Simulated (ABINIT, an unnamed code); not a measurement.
# BP (F-43m): response to strain, field and displacements

Aim: elastic and dielectric response of BP (F-43m).

Program: ABINIT 10.8.3. Level of theory: DFT LDA, scalar-relativistic, plane waves, PseudoDojo norm-conserving pseudopotentials. Results are calculated unless marked as measured.

**What experiment says.**

For BP, zinc blende (metal-flux-grown single crystal, 100 K), “Thermal expansion coefficients of high thermal conducting BAs and BP materials” (2019, arxiv:1906.04101) gives, by single-crystal XRD (Mo K-alpha): lattice constant a (cubic a at 100 K) 4.5383 ± 0.0008 Å.

“Boron phosphide under pressure: in situ study by Raman scattering and X-ray diffraction” (2015, arxiv:1505.05714) reports for BP, zinc blende, by Raman scattering, 514.5 nm, backscattering (synthetic BP; powder or crystal not specified, 300 K): Raman mode (TO at Gamma (T2), ambient spectrum) 794 cm⁻¹ [very weak band; the pressure fit in the same paper quotes about 797 cm-1].

Most raw output is cut from this account.

### Step 1. The starting structure

The structure is cubic, space group F-43m (No. 216). Conventional cell: a = 4.487 Å, b = 4.487 Å, c = 4.487 Å, α = 90.00°, β = 90.00°, γ = 90.00°. Nearest to B lie 4 P at 1.94 Å. Nearest to P lie 4 B at 1.94 Å. Farther neighbours are not listed.

### Step 2. Relaxing the cell and atoms

Frequencies change by per cents with a per cent of volume, so the structure is first brought to rest at this level of theory.

The starting cell comes from a relaxation made beforehand in the unnamed code (LDA, PseudoDojo NC).

Contents of relax.abi:

```
# relaxation
ionmov 2
optcell 2
dilatmx 1.08
ntime 40
tolmxf 2.0d-06
tolvrs 1.0d-14
prtwf 0
prtden 0
chksymtnons 0

# basis, mesh and filling
ecut 34.0
ecutsm 0.5
ngkpt 10 10 10
nshiftk 1
shiftk 0.0 0.0 0.0
istwfk *1
occopt 1
nband 4
nstep 100
diemac 9.0
prtebands 0
prtgsr 0
useylm 1

# cell and atoms
acell 5.99603711 5.99603711 5.99603711
rprim 
    0.0 0.7071067812 0.7071067812
    0.7071067812 0.0 0.7071067812
    0.7071067812 0.7071067812 0.0
ntypat 2
znucl 5 15
natom 2
typat 1 2
xred 
    0.0 0.0 0.0
    0.25 0.25 0.25
pp_dirpath "./pseudo"
pseudos "B.upf, P.upf"
```

Started as:

```sh
$ OMP_NUM_THREADS=1 mpirun -n 4 abinit relax.abi > relax.log
```

Little changed from the start: no atom moved by 0.005 Å and no cell edge by 0.1 %.

This step gave:

```
volume per atom : 11.29 Å³
pressure        : -3.64e-4 GPa
```

### Step 3. Self-consistent run for the response

First-order wavefunctions inherit every error of the ground state, hence the very tight tolvrs. The mesh is shifted off Γ, since shifted meshes converge sums over the zone faster. ecutsm smooths the kinetic energy at the cutoff, which the strain response needs since the basis changes with the cell.

Contents of gs.abi:

```
# ground state
tolvrs 1.0d-16
prtden 1
prtwf 1

# basis, mesh and filling
ecut 34.0
ecutsm 0.5
ngkpt 8 8 8
nshiftk 4
shiftk 
    0.5 0.5 0.5
    0.5 0.0 0.0
    0.0 0.5 0.0
    0.0 0.0 0.5
istwfk *1
occopt 1
nband 4
nstep 100
diemac 9.0
prtebands 0
prtgsr 0
useylm 1

# cell and atoms
acell 5.996032298 5.996032298 5.996032298
rprim 
    0.0 0.7071067812 0.7071067812
    0.7071067812 0.0 0.7071067812
    0.7071067812 0.7071067812 0.0
ntypat 2
znucl 5 15
natom 2
typat 1 2
xred 
    0.0 0.0 0.0
    0.25 0.25 0.25
pp_dirpath "./pseudo"
pseudos "B.upf, P.upf"
```

Started as:

```sh
$ OMP_NUM_THREADS=1 mpirun -n 4 abinit gs.abi > gs.log
```

Read from the output:

```yaml
pressure: -0.001309 GPa
```

The cell stands at -0.0013 GPa, close enough for phonons.

### Step 4. The gap at rest

Empty bands on the ground state's density check that the gap assumed so far is there in this cell.

Contents of gap.abi:

```
# empty bands on the ground state's density
iscf -2
getden_filepath "gso_DEN"
tolwfr 1.0d-12
nbdbuf 2
prtwf 0

# basis, mesh and filling
ecut 34.0
ecutsm 0.5
ngkpt 12 12 12
nshiftk 1
shiftk 0.0 0.0 0.0
istwfk *1
occopt 1
nband 8
nstep 100
diemac 9.0
prtebands 0
prtgsr 0
useylm 1

# cell and atoms
acell 5.996032298 5.996032298 5.996032298
rprim 
    0.0 0.7071067812 0.7071067812
    0.7071067812 0.0 0.7071067812
    0.7071067812 0.7071067812 0.0
ntypat 2
znucl 5 15
natom 2
typat 1 2
xred 
    0.0 0.0 0.0
    0.25 0.25 0.25
pp_dirpath "./pseudo"
pseudos "B.upf, P.upf"
```

Started as:

```sh
$ OMP_NUM_THREADS=1 mpirun -n 4 abinit gap.abi > gap.log
```

Read from the output:

```yaml
gap_on_the_k_mesh: 1.157 eV
```

In this cell the gap on the mesh is 1.2 eV, indirect (smallest direct 3.4 eV), so fixed occupations hold.

### Step 5. Zone-centre response

The derivative of the wavefunctions by k comes first, since the response to a field is built on it; then the field and the displacements that symmetry doesn't supply are solved at q = 0. Strain perturbations add the elastic and piezoelectric tensors.

It reads the wavefunctions written in step 3.

Contents of dfpt_gamma.abi:

```
ndtset 2

# common to the responses
getwfk_filepath "gso_WFK"
kptopt 2
nqpt 1
qpt 0.0 0.0 0.0
asr 0
chneut 0

# d/dk
rfelfd1 2
rfdir1 1 1 1
iscf1 -3
tolwfr1 1.0d-20

# displacements, field, strain
rfphon2 1
rfatpol2 1 2
rfdir2 1 1 1
rfelfd2 3
getddk2 1
rfstrs2 3
tolvrs2 1.0d-10
prtwf2 0

# basis, mesh and filling
ecut 34.0
ecutsm 0.5
ngkpt 8 8 8
nshiftk 4
shiftk 
    0.5 0.5 0.5
    0.5 0.0 0.0
    0.0 0.5 0.0
    0.0 0.0 0.5
istwfk *1
occopt 1
nband 4
nstep 100
diemac 9.0
prtebands 0
prtgsr 0
useylm 1

# cell and atoms
acell 5.996032298 5.996032298 5.996032298
rprim 
    0.0 0.7071067812 0.7071067812
    0.7071067812 0.0 0.7071067812
    0.7071067812 0.7071067812 0.0
ntypat 2
znucl 5 15
natom 2
typat 1 2
xred 
    0.0 0.0 0.0
    0.25 0.25 0.25
pp_dirpath "./pseudo"
pseudos "B.upf, P.upf"
```

Started as:

```sh
$ OMP_NUM_THREADS=1 mpirun -n 4 abinit dfpt_gamma.abi > dfpt_gamma.log
```

Read from the output:

```yaml
miss_of_the_charge_sum_rule: 1.31e-4 e
largest_acoustic_frequency_at_the_zone_centre_before_the_sum_rule: 0.24 cm⁻¹
highest_optical_zone_centre_mode_no_lo_to_term: 821.1 cm⁻¹
lowest_optical_zone_centre_mode: 821.1 cm⁻¹
mean_high_frequency_dielectric_constant: 9.136
largest_born_charge_in_size_third_of_the_trace: 0.6427 e
```

Born charge (rows field, columns displacement), before the sum rule (e), principal values of the symmetric part by kind of site:

| atom | atoms with these values | low | middle | high | mean |
| --- | --- | --- | --- | --- | --- |
| B1 | 1 | -0.6426 | -0.6426 | -0.6426 | -0.6426 |
| P2 | 1 | 0.6427 | 0.6427 | 0.6427 | 0.6427 |

In full for P2:

```
0.6427 0.0000 0.0000
0.0000 0.6427 0.0000
0.0000 0.0000 0.6427
```

High-frequency dielectric tensor:

```
9.14 0.00 0.00
0.00 9.14 0.00
0.00 0.00 9.14
```

The acoustic modes at Γ come out as far as 0.2 cm⁻¹ from zero, where they should vanish, a small numerical error; the Born charges miss their sum rule by 1.3e-4 e, which is good.

### Step 6. Modes with the sum rule

anaddb reads the merged derivatives, imposes the acoustic sum rule and charge neutrality, and adds the LO-TO term along chosen directions. Relaxed-ion constants follow from the clamped ones, the internal strain and the force constants.

Contents of anaddb.abi:

```
ddb_filepath "gamma_DDB"
output_file "anaddb.abo"
outdata_prefix "anaddb"
asr 1
chneut 1
enunit 2
eivec 1
nph1l 1
qph1l 0.0 0.0 0.0 1.0
dieflag 3
nph2l 3
qph2l 
    1.0 0.0 0.0 0.0
    0.0 0.0 1.0 0.0
    1.0 1.0 1.0 0.0
elaflag 3
instrflag 1
piezoflag 3
```

Contents of mrgddb.in:

```
gamma_DDB
merged
2
dfpt_gammao_DS2_DDB
gso_DDB
```

Started as:

```sh
$ mrgddb < mrgddb.in > mrgddb.log
$ OMP_NUM_THREADS=1 anaddb anaddb.abi > anaddb.log
```

Numbers from this step:

* mean static dielectric constant: 9.302
* highest mode moved by the LO-TO term: 828.6 cm⁻¹

No LO-TO term; unit eigenvectors of the mass-weighted matrix, from anaddb's displacements. The modes at Γ (shares of kinetic energy by element, %):

| mode | frequency (cm⁻¹) | symmetry | B % | P % |
| --- | --- | --- | --- | --- |
| 1 | 0.0 | acoustic | 26 | 74 |
| 2 | 0.0 | acoustic | 26 | 74 |
| 3 | 0.0 | acoustic | 26 | 74 |
| 4 | 821.1 | T2 | 74 | 26 |
| 5 | 821.1 | T2 | 74 | 26 |
| 6 | 821.1 | T2 | 74 | 26 |

Displacements in mode 4 (821.1 cm⁻¹), the largest set to 1:
```
B1   0.00  0.00  1.00
P2   0.00  0.00 -0.35
```

Trace of the oscillator strength, degenerate modes summed. Infrared lines, with heights relative to the strongest:

| position (cm⁻¹) | lines merged | IR intensity, relative |
| --- | --- | --- |
| 821 | 3 | 100 |

Static dielectric tensor (ions relaxed, fixed cell):

```
9.30 0.00 0.00
0.00 9.30 0.00
0.00 0.00 9.30
```

C, clamped ions (GPa):

```
358.6  83.2  83.2   0.0   0.0   0.0
 83.2 358.6  83.2   0.0   0.0   0.0
 83.2  83.2 358.6   0.0   0.0   0.0
  0.0   0.0   0.0 219.6   0.0   0.0
  0.0   0.0   0.0   0.0 219.6   0.0
  0.0   0.0   0.0   0.0   0.0 219.6
```

C, relaxed ions (GPa):

```
358.6  83.2  83.2   0.0   0.0   0.0
 83.2 358.6  83.2   0.0   0.0   0.0
 83.2  83.2 358.6   0.0   0.0   0.0
  0.0   0.0   0.0 195.9   0.0   0.0
  0.0   0.0   0.0   0.0 195.9   0.0
  0.0   0.0   0.0   0.0   0.0 195.9
```

Piezoelectric e, clamped ions (C/m²). Tensor:

| field along | xx | yy | zz | yz | xz | xy |
| --- | --- | --- | --- | --- | --- | --- |
| x | 0 | 0 | 0 | 0.0761 | 0 | 0 |
| y | 0 | 0 | 0 | 0 | 0.0761 | 0 |
| z | 0 | 0 | 0 | 0 | 0 | 0.0761 |

Piezoelectric e, relaxed ions (C/m²). Tensor:

| field along | xx | yy | zz | yz | xz | xy |
| --- | --- | --- | --- | --- | --- | --- |
| x | 0 | 0 | 0 | -0.1107 | 0 | 0 |
| y | 0 | 0 | 0 | 0 | -0.1107 | 0 |
| z | 0 | 0 | 0 | 0 | 0 | -0.1107 |

The rule moves no optical mode by more than 0.1 cm⁻¹.

### Step 7. Sum rules set otherwise (asr 0)

Without the rule the raw error of the acoustic modes shows.

Edit anaddb.abi of step 6 so:

```diff
@@ -3,4 +3,4 @@
 outdata_prefix "anaddb"
-asr 1
-chneut 1
+asr 0
+chneut 0
 enunit 2
```

mrgddb.in is that of step 6.

Zone-centre frequencies as printed; negative means imaginary. Modes:

| mode | frequency (cm⁻¹) |
| --- | --- |
| 1 | 0.24 |
| 2 | 0.24 |
| 3 | 0.24 |
| 4 | 821.1 |
| 5 | 821.1 |
| 6 | 821.1 |

### Step 8. The same in the unnamed code

The same cell, potentials and cutoff go through another code, on another k mesh. Its k mesh is centred on Γ.

This step: DFT LDA, scalar-relativistic, plane waves, PseudoDojo norm-conserving pseudopotentials (unnamed code).

Contents of input.yaml:

```yaml
crystal:
  lattice:
    - [0.0, 2.2436241119, 2.2436241119]
    - [2.2436241119, 0.0, 2.2436241119]
    - [2.2436241119, 2.2436241119, 0.0]
  atoms:
    - { symbol: B, position: [0.0, 0.0, 0.0] }
    - { symbol: P, position: [0.25, 0.25, 0.25] }
kpoints:
  mp_grid: { grid: [12, 12, 12] }
hamiltonian:
  xc: lda
  pseudopotentials: { kind: nc, accuracy: standard }
scf:
  occupations: { method: fixed }
output:
  eigenvalues: true
basis:
  ecutwfc: 925.187
phonons:
  method: dfpt
  dielectric: true
  rigid_motions: translations
```

Started as:

```sh
$ dft run input.yaml --threads 4 --pin off --max-ram 8192MiB --backend cpu --events-out ev --progress --plain --runs-dir out
```

It took 22 s on 4 threads; peak memory 0.72 GiB.

This step gave:

- sum-rule residual before enforcement: 6.09e-5 eV/Å²
- miss of the charge sum rule: 3.05e-4 e
- estimated error of the dielectric tensor: 0.02864
- estimated error of the Born charges: 0.005613 e
- mean high-frequency dielectric constant: 9.138
- largest Born charge in size (third of the trace): 0.6426 e
- mean static dielectric constant: 9.304

Transverse modes. Lines of the infrared spectrum (strongest = 100):

| position (cm⁻¹) | label | IR intensity ((D/Å)²/amu), degenerate modes summed, relative |
| --- | --- | --- |
| 821 | T2 | 100 |

### Step 9. The two compared: ABINIT PseudoDojo and the unnamed code, PseudoDojo

Numbers from this step:

```yaml
root_mean_square_difference: 0.04 cm⁻¹
largest_difference: 0.04 cm⁻¹
```

Frequencies side by side, by row:

| q (reciprocal lattice) | mode | ABINIT PseudoDojo (cm⁻¹) | unnamed code, PseudoDojo (cm⁻¹) |
| --- | --- | --- | --- |
| 0 0 0 | 1 | 0 | 0 |
| 0 0 0 | 2 | 0 | 0 |
| 0 0 0 | 3 | 0 | 0 |
| 0 0 0 | 4 | 821.1 | 821.1 |
| 0 0 0 | 5 | 821.1 | 821.1 |
| 0 0 0 | 6 | 821.1 | 821.1 |

The two runs side by side. Further quantities:

| quantity | ABINIT PseudoDojo | unnamed code, PseudoDojo |
| --- | --- | --- |
| mean ε∞ | 9.136 | 9.138 |
| largest Born charge in size (e; the first before, the second after the charge sum rule) | 0.643 | 0.643 |
| summed IR intensity ((D/Å)²/amu) | 3.567 | 3.566 |

At the zone centre the largest difference (acoustic modes at Γ apart) is 0.005 % of the highest mode.

### Step 10. Finite strains in the unnamed code

Finite strains of the cell give the same constants by another road.

Edit input.yaml of step 8 so:

```diff
@@ -16,2 +16,4 @@
 output:
+  forces: true
+  stress: true
   eigenvalues: true
@@ -19,5 +21,3 @@
   ecutwfc: 925.187
-phonons:
-  method: dfpt
-  dielectric: true
-  rigid_motions: translations
+elastic:
+  mode: relaxed_ion
```

Run time: 52 s. Hardware: 4 threads; peak memory 0.45 GiB; 3.4 min of CPU time.

This step gave:

- pressure: -0.002444 GPa

The Voigt bulk modulus by finite strains is 174.7 GPa.

### Step 11. The two compared

The two runs side by side. Further quantities:

| quantity | ABINIT | unnamed code |
| --- | --- | --- |
| C11 (GPa) | 358.6 | 358.3 |
| C12 (GPa) | 83.22 | 82.82 |
| C13 (GPa) | 83.22 | 82.82 |
| C22 (GPa) | 358.6 | 358.3 |
| C23 (GPa) | 83.22 | 82.82 |
| C33 (GPa) | 358.6 | 358.3 |
| C44 (GPa) | 195.9 | 195.4 |
| C55 (GPa) | 195.9 | 195.4 |
| C66 (GPa) | 195.9 | 195.4 |

### Step 12. Summary of results

* space group after relaxation: F-43m
* volume per atom: 11.3 Å³
* highest optical zone-centre mode (no LO-TO term): 821.1 cm⁻¹
* highest mode moved by the LO-TO term: 828.6 cm⁻¹
* mean high-frequency dielectric constant: 9.14
* largest Born charge in size (third of the trace): 0.643 e
* mean static dielectric constant: 9.30
* C11, C33, C44, C12 (relaxed ions): 358.6, 358.6, 195.9, 83.22 GPa
* imaginary optical modes at the zone centre (no q mesh in this session): none
* largest difference from the unnamed code, PseudoDojo: 0.04 cm⁻¹

**Reading.** BP (F-43m) has a bulk modulus of 175 GPa (Voigt mean, relaxed ions). Its largest piezoelectric constant is 0.11 C/m² in size. At the LDA level the optical modes of BP (F-43m) at the zone centre (no LO-TO term) lie at 821 cm⁻¹. Along the directions run, the highest mode that the macroscopic field moves lies at 829 cm⁻¹. Lattice motion raises the mean dielectric constant from 9.136 to 9.302. Letting the ions relax under strain lowers the stiffness by up to 24 GPa. Strain response and finite strains agree within 0.1 % of the largest constant. The Lyddane-Sachs-Teller relation holds: (ωLO/ωTO)² is 1.02 and ε₀/ε∞ is 1.02. ABINIT PseudoDojo and the unnamed code, PseudoDojo agree to 0.04 cm⁻¹ (0.005 % of the highest mode compared) on all solved modes but the acoustic ones at Γ, without the LO-TO term. These are harmonic frequencies at zero temperature: anharmonic shifts and linewidths and thermal expansion are left out. The unnamed code warns that the cutoff lies 11 % under the one recommended for these files; agreement at one cutoff is not convergence.

Computed beside measured:

| quantity | measured | LDA PseudoDojo norm-conserving, ABINIT | LDA PseudoDojo norm-conserving |
| --- | --- | --- | --- |
| lattice constant a (Å) | 4.5383 | 4.487 (-1.1 %) | - |
| Raman mode, TO at Gamma (T2), ambient … (cm⁻¹) | 794 | 821 (+3.4 %) | 821 (+3.4 %) |

Measured values from arxiv:1906.04101 (2019) and arxiv:1505.05714 (2015).

Verdict: The lattice constant a is off by -1.1 %: fair agreement. The Raman mode is off by +3.4 % at LDA PseudoDojo norm-conserving, ABINIT: fair agreement. The grades are ours: good and fair within 0.7 and 1.5 % for the lattice constant a and 3 and 7 % for the Raman mode. For lattice constants and Raman mode the calculation has a static lattice, without zero-point motion or thermal expansion (measured at up to 300 K).

[Host names and launcher messages were left out of these logs when they were recorded.]

[Logs are printed without paths, hosts, clocks, repeated set-up lines and the standing remarks that a program may print on its own settings, such as how far it seeks lower states.]

[Hosts, paths, dates, database ids (printed as entryN), source tags and the programs' standing remarks are cut or masked in the printed files.]
